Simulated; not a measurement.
## Charge state 0 of O_i (7-fold void) in Li3VO4 (Pmn2_1)

How does the lattice of Li3VO4 (Pmn2_1) respond to O_i (7-fold void) at charge 0, and which states lie at the filling edge? The model is a cell of 64 host atoms with 1 O put in.

Method: plane-wave PAW DFT, PBEsol and r2SCAN; relaxation and single points of a defect supercell.

This is a report of a sequence of runs, with most program output left out.

### 1. The structure

The cell holds 65 atoms: 24 Li, 8 V and 33 O. Cell: a = 9.648 Å, b = 9.648 Å, c = 9.648 Å, α = 98.7°, β = 111.7°, γ = 118.7°. It derives from Li3VO4 (space group Pmn2_1). Nearest the centre at fractional (0.656, 0.388, 0.268): O65 at 0.00 Å, O37 at 2.05 Å, Li4 at 2.06 Å, Li15 at 2.06 Å, O47 at 2.07 Å, O51 at 2.07 Å, Li23 at 2.08 Å, V28 at 2.27 Å.

The host's dielectric constants go in as inputs: (3.25, 3.13, 3.33) for the electrons alone, (6.65, 6.29, 7.70) with the ions, from a response run on this crystal (DFPT, PBEsol) at that run's own cell.

The cell's shortest repeat is 9.6 Å.

### 2. Geometry, PBEsol

Each atom starts 0.05 Å or so off its site in a random direction: a symmetric start keeps its symmetry, and would miss off-centre moves and Jahn–Teller distortions. Forces are taken at one point at (¼, ¼, ¼).

File q0.relax/input.yaml:

```yaml
crystal:
  lattice:
    - [-6.28601216, 5.41796067, 4.92165736]
    - [6.28601216, -5.41796067, 4.92165736]
    - [6.28601216, 5.41796067, -4.92165736]
  atoms:
    - { symbol: Li, position: [0.33914451, 0.12883353, 0.45779915] }
    - { symbol: Li, position: [0.33914451, 0.62883353, 0.95779915] }
    - { symbol: Li, position: [0.83914451, 0.12883353, 0.95779915] }
    - { symbol: Li, position: [0.83914451, 0.62883353, 0.45779915] }
    - { symbol: Li, position: [0.42103438, 0.38134536, 0.29220085] }
    - { symbol: Li, position: [0.42103438, 0.88134536, 0.79220085] }
    - { symbol: Li, position: [0.92103438, 0.38134536, 0.79220085] }
    - { symbol: Li, position: [0.92103438, 0.88134536, 0.29220085] }
    - { symbol: Li, position: [0.42103438, 0.12883353, 0.03968902] }
    - { symbol: Li, position: [0.42103438, 0.62883353, 0.53968902] }
    - { symbol: Li, position: [0.92103438, 0.12883353, 0.53968902] }
    - { symbol: Li, position: [0.92103438, 0.62883353, 0.03968902] }
    - { symbol: Li, position: [0.33914451, 0.38134536, 0.71031098] }
    - { symbol: Li, position: [0.33914451, 0.88134536, 0.21031098] }
    - { symbol: Li, position: [0.83914451, 0.38134536, 0.21031098] }
    - { symbol: Li, position: [0.83914451, 0.88134536, 0.71031098] }
    - { symbol: Li, position: [0.08861835, 0.25533765, 0.33328069] }
    - { symbol: Li, position: [0.08861835, 0.75533765, 0.83328069] }
    - { symbol: Li, position: [0.58861835, 0.25533765, 0.83328069] }
    - { symbol: Li, position: [0.58861835, 0.75533765, 0.33328069] }
    - { symbol: Li, position: [0.17205696, 0.25533765, 0.91671931] }
    - { symbol: Li, position: [0.17205696, 0.75533765, 0.41671931] }
    - { symbol: Li, position: [0.67205696, 0.25533765, 0.41671931] }
    - { symbol: Li, position: [0.67205696, 0.75533765, 0.91671931] }
    - { symbol: V, position: [0.08546854, 0.00052658, 0.08494196] }
    - { symbol: V, position: [0.08546854, 0.50052658, 0.58494196] }
    - { symbol: V, position: [0.58546854, 0.00052658, 0.58494196] }
    - { symbol: V, position: [0.58546854, 0.50052658, 0.08494196] }
    - { symbol: V, position: [0.16558462, 0.00052658, 0.66505804] }
    - { symbol: V, position: [0.16558462, 0.50052658, 0.16505804] }
    - { symbol: V, position: [0.66558462, 0.00052658, 0.16505804] }
    - { symbol: V, position: [0.66558462, 0.50052658, 0.66505804] }
    - { symbol: O, position: [0.21519257, 0.1676592, 0.27234663] }
    - { symbol: O, position: [0.21519257, 0.6676592, 0.77234663] }
    - { symbol: O, position: [0.71519257, 0.1676592, 0.77234663] }
    - { symbol: O, position: [0.71519257, 0.6676592, 0.27234663] }
    - { symbol: O, position: [0.41314872, 0.32682811, 0.08632061] }
    - { symbol: O, position: [0.41314872, 0.82682811, 0.58632061] }
    - { symbol: O, position: [0.91314872, 0.32682811, 0.58632061] }
    - { symbol: O, position: [0.91314872, 0.82682811, 0.08632061] }
    - { symbol: O, position: [0.21519257, 0.44284594, 0.54753337] }
    - { symbol: O, position: [0.21519257, 0.94284594, 0.04753337] }
    - { symbol: O, position: [0.71519257, 0.44284594, 0.04753337] }
    - { symbol: O, position: [0.71519257, 0.94284594, 0.54753337] }
    - { symbol: O, position: [0.14531257, 0.44284594, 0.97765337] }
    - { symbol: O, position: [0.14531257, 0.94284594, 0.47765337] }
    - { symbol: O, position: [0.64531257, 0.44284594, 0.47765337] }
    - { symbol: O, position: [0.64531257, 0.94284594, 0.97765337] }
    - { symbol: O, position: [0.14531257, 0.1676592, 0.70246663] }
    - { symbol: O, position: [0.14531257, 0.6676592, 0.20246663] }
    - { symbol: O, position: [0.64531257, 0.1676592, 0.20246663] }
    - { symbol: O, position: [0.64531257, 0.6676592, 0.70246663] }
    - { symbol: O, position: [0.37002561, 0.05452162, 0.81550399] }
    - { symbol: O, position: [0.37002561, 0.55452162, 0.31550399] }
    - { symbol: O, position: [0.87002561, 0.05452162, 0.31550399] }
    - { symbol: O, position: [0.87002561, 0.55452162, 0.81550399] }
    - { symbol: O, position: [0.48901763, 0.05452162, 0.43449601] }
    - { symbol: O, position: [0.48901763, 0.55452162, 0.93449601] }
    - { symbol: O, position: [0.98901763, 0.05452162, 0.93449601] }
    - { symbol: O, position: [0.98901763, 0.55452162, 0.43449601] }
    - { symbol: O, position: [0.49050749, 0.32682811, 0.66367939] }
    - { symbol: O, position: [0.49050749, 0.82682811, 0.16367939] }
    - { symbol: O, position: [0.99050749, 0.32682811, 0.16367939] }
    - { symbol: O, position: [0.99050749, 0.82682811, 0.66367939] }
    - { symbol: O, position: [0.655866, 0.388351, 0.267515] }
  host:
    repeats: [1, 1, 1]
    atoms:
      - { symbol: Li, position: [0.33914451, 0.12883353, 0.45779915] }
      - { symbol: Li, position: [0.33914451, 0.62883353, 0.95779915] }
      # ... 62 more atoms of the perfect host
basis:
  ecutwfc: 420
  xc_grid: 2
hamiltonian:
  xc: pbesol
kpoints:
  mp_grid: { grid: [1, 1, 1], shift: [0.25, 0.25, 0.25] }
scf:
  occupations: { method: fixed }
  max_iter: 60
output:
  forces: true
  charged_corrections:
    epsilon: [3.25, 3.13, 3.33]
    static_epsilon: [6.65, 6.29, 7.7]
    defect_position: [0.655866, 0.388351, 0.267515]
relax:
  f_tol: 0.02
  max_steps: 80
  random_displacement: { amplitude: 0.05, seed: 8058 }
checkpoint:
  write: "../q0.relax.run"
  compress: false
  write_wavefunctions: true
  write_every: 100000
```

On the command line:

```bash
dft run input.yaml --threads 4 --pin off --max-ram 7536MiB --backend cpu --events-out ev --progress --plain --runs-dir out
```

Wall time 3.3 min (4 threads of Arm Neoverse V1, shared host); peak memory 1.3 GiB; 13 min of CPU time.

Step by step (22 of 24):

```csv
step,energy less that of the first step (eV),largest force component (eV/Å)
1,0.0000,4.0816
2,-1.3771,2.3982
3,-2.5211,3.2934
4,-3.3895,2.7949
5,-3.6330,3.6945
6,-4.0133,1.2148
8,-4.3238,0.5018
9,-4.3429,0.2191
10,-4.2655,0.7251
11,-4.3534,0.1929
12,-4.3528,0.2114
13,-4.3562,0.0454
14,-4.3579,0.1165
15,-4.3633,0.1547
16,-4.3662,0.1828
17,-4.3812,0.4779
19,-4.2579,0.8367
20,-4.3927,0.1176
21,-4.3920,0.1389
22,-4.3950,0.1087
23,-4.3954,0.0118
24,-4.3954,0.0118
```

Relaxation steps 10, 12, 19, 21 were tried and not accepted.

The atoms that moved most (Å, from the sites as typed, ahead of the random displacement, the mean shift of all atoms taken out):

```
atom      dx      dy      dz  length
 O65   0.188  -1.109  -0.572   1.262
 O37  -0.416  -0.479   0.014   0.634
 Li5   0.227   0.146  -0.121   0.295
Li21   0.007  -0.261  -0.136   0.294
 O47   0.050   0.094   0.020   0.108
 O43   0.002   0.031   0.085   0.091
Li12   0.007   0.059   0.068   0.090
 O58   0.013   0.054   0.068   0.088
```

The largest force component ends at 0.0118 eV/Å, within the tolerance of 0.02 eV/Å. The energy fell by 4.40 eV, counted from the randomly displaced start.

Neighbours of O65 at the end:

```
atom  distance (Å)
 O37         1.463
 Li5         1.846
 V28         1.923
 Li9         1.986
 O47         2.557
 O36         2.611
 O51         2.785
 O43         2.802
Li23         2.805
```

Among the atoms that came to bonding distance: O37–O65 1.46 Å (from 2.05).

### 3. Single point on the relaxed structure

The relaxed structure is kept and the sampling changed to a 2×2×2 shifted mesh. This run also reports how far each state near the gap is spread.

The sampling is now a 2×2×2 shifted mesh.

File q0.point/input.yaml:

```yaml
crystal:
  checkpoint: "../q0.relax.run"
  host: checkpoint
basis:
  ecutwfc: 420
  xc_grid: 2
hamiltonian:
  xc: pbesol
kpoints:
  mp_grid: { grid: [2, 2, 2], shift: [0.5, 0.5, 0.5] }
scf:
  occupations: { method: fermi_dirac, width: 0.01 }
  max_iter: 60
output:
  forces: true
  eigenvalues: true
  charged_corrections:
    epsilon: [3.25, 3.13, 3.33]
    static_epsilon: [6.65, 6.29, 7.7]
    defect_position: [0.655866, 0.388351, 0.267515]
  eigenstates: { localisation: true }
  populations: true
  band_densities: [{ bands: [v1, v1] }, { bands: [c1, c1] }]
  write_density: true
  write_potential: true
  volumetric_format: npy
  elf: true
checkpoint:
  read: "../q0.relax.run"
  write: "../q0.point.run"
  compress: false
  write_wavefunctions: false
  write_every: 100000
```

Elapsed: 47 s, on 4 threads; peak memory 3.2 GiB; 3 min of CPU time.

Under PBEsol at a 2×2×2 shifted mesh the largest force component on this structure is 0.04 eV/Å.

From eigenstates.tsv, first k-point; energies on the run's zero. The participation number counts the atoms that a state is spread over, of 65; bands count from 0.

```csv
spin,band,energy (eV),occupation,participation,largest share on,share
both,181,3.073,2.00,23.7,O48,0.10
both,182,3.086,2.00,25.3,O57,0.07
both,183,3.099,2.00,15.4,O49,0.16
both,184,3.115,2.00,21.2,O58,0.12
both,185,3.571,2.00,7.2,O65,0.20
both,186,4.172,2.00,3.3,O65,0.39
both,187,7.014,0.00,2.1,V28,0.67
both,188,7.309,0.00,8.2,V30,0.27
both,189,7.328,0.00,7.9,V30,0.28
both,190,7.356,0.00,8.4,V27,0.27
both,191,7.362,0.00,9.5,V27,0.23
```

Under PBEsol at the first k-point of a 2×2×2 shifted mesh, the highest filled state is spread over 3 of 65 atoms, and the lowest empty one, 2.84 eV above it, is spread over 2 of 65 atoms.

Valence electrons by atom (Löwdin), nearest atoms first, with the excess over far atoms of the same element, which can also hold differences between inequivalent host sites (the log counts sites from 0):

| atom | distance from the centre (Å) | electrons | excess |
| --- | --- | --- | --- |
| O65 | 1.27 | 6.462 | -0.354 |
| Li23 | 2.04 | 2.260 | -0.001 |
| Li15 | 2.06 | 2.260 | -0.001 |
| Li4 | 2.07 | 2.260 | -0.001 |
| O51 | 2.12 | 6.797 | -0.019 |
| O47 | 2.14 | 6.792 | -0.024 |
| V28 | 2.25 | 11.662 | -0.013 |
| Li9 | 2.36 | 2.263 | 0.002 |

Smooth density of the highest filled band in the bc plane at fractional x = 0.656, through the centre, with atoms of Li and V and O within 0.45 Å of it.

Ten steps, logarithmic in the rise over the least value, from '0' (0.000 Å⁻³) to '9' (0.066 Å⁻³), each cell a mean:
```
311000011244311233331112545
210000011233211123221112212
100000001111111111111111100
000000000110000111110000000
000000000000000001111000000
000110000000001013421000000
001111000000112113421000000
000000000001222102431000000
000000000001121101221000000
000000000112211101110000000
000000000123311100000001100
000000000125442100000001110
000000000123552100000000000
000000000001321000000000000
000000001111111001110000000
000000001221111023310000000
011112212443111257520000000
113336523565211489620000001
335789733566311477411000013
656779622555311232111001356
534324312332113211100001466
211101101111123210000001232
111000000111111011111000110
311000101134211123321111333
```
Columns run along b (9.6 Å), rows up along c (9.6 Å). Atoms in or near the plane, at fractional coordinates: Li at (0.26, 0.41), Li at (0.76, 0.92), V at (0.51, 0.09), V at (0.00, 0.17), V at (0.50, 0.67), O at (0.45, 0.49), O at (0.94, 0.98), O at (0.17, 0.20), O at (0.67, 0.71).

Smooth density of the lowest empty band in the bc plane at fractional x = 0.656, through the centre, with atoms of Li and V and O within 0.45 Å of it.

Ten steps, logarithmic in the rise over the least value, from '_' (0.00 Å⁻³) to '@' (0.61 Å⁻³), each cell a mean:
```
______________..::--::______..__________________....__
______________......__________________________________
______________________________________________________
______________________________________________________
______________________________________________________
______________________________________________________
________________________......________________________
________________________..::..________________________
________________________....::..______________________
______________________________________________________
______________________________________________________
______________________________________________________
______________________________________________________
______________________________________________________
______________________________________________________
________________________________....__________________
________________________________....__________________
________________________________....::::..____________
..________________________..--::__::--::..__________..
::..__________________......++==----..____________..::
::..__________________--==++%%%%@@**::____________..::
..________________..__--==**@@%%%%++::________________
______________..::----::..**%%**::..__________________
______________..::==++::__--==--______________________
```
Columns run along b (9.6 Å), rows up along c (9.6 Å). Atoms in or near the plane, at fractional coordinates: Li at (0.26, 0.41), Li at (0.76, 0.92), V at (0.51, 0.09), V at (0.00, 0.17), V at (0.50, 0.67), O at (0.45, 0.49), O at (0.94, 0.98), O at (0.17, 0.20), O at (0.67, 0.71).

(Continued in part 2 of 2.)

[Logs are printed without paths, hosts, clocks, repeated set-up lines and the standing remarks that a program may print on its own settings, such as how far it seeks lower states.]

[Hosts, paths, dates, database ids (printed as entryN), source tags and the programs' standing remarks are cut or masked in the printed files.]

[A defect's name tells the site on which it was built; relaxed atoms can leave that site.]

[For some hosts the program warned that the k-mesh of the response run may be too coarse for force constants and the static dielectric constant; such warnings are not shown here.]
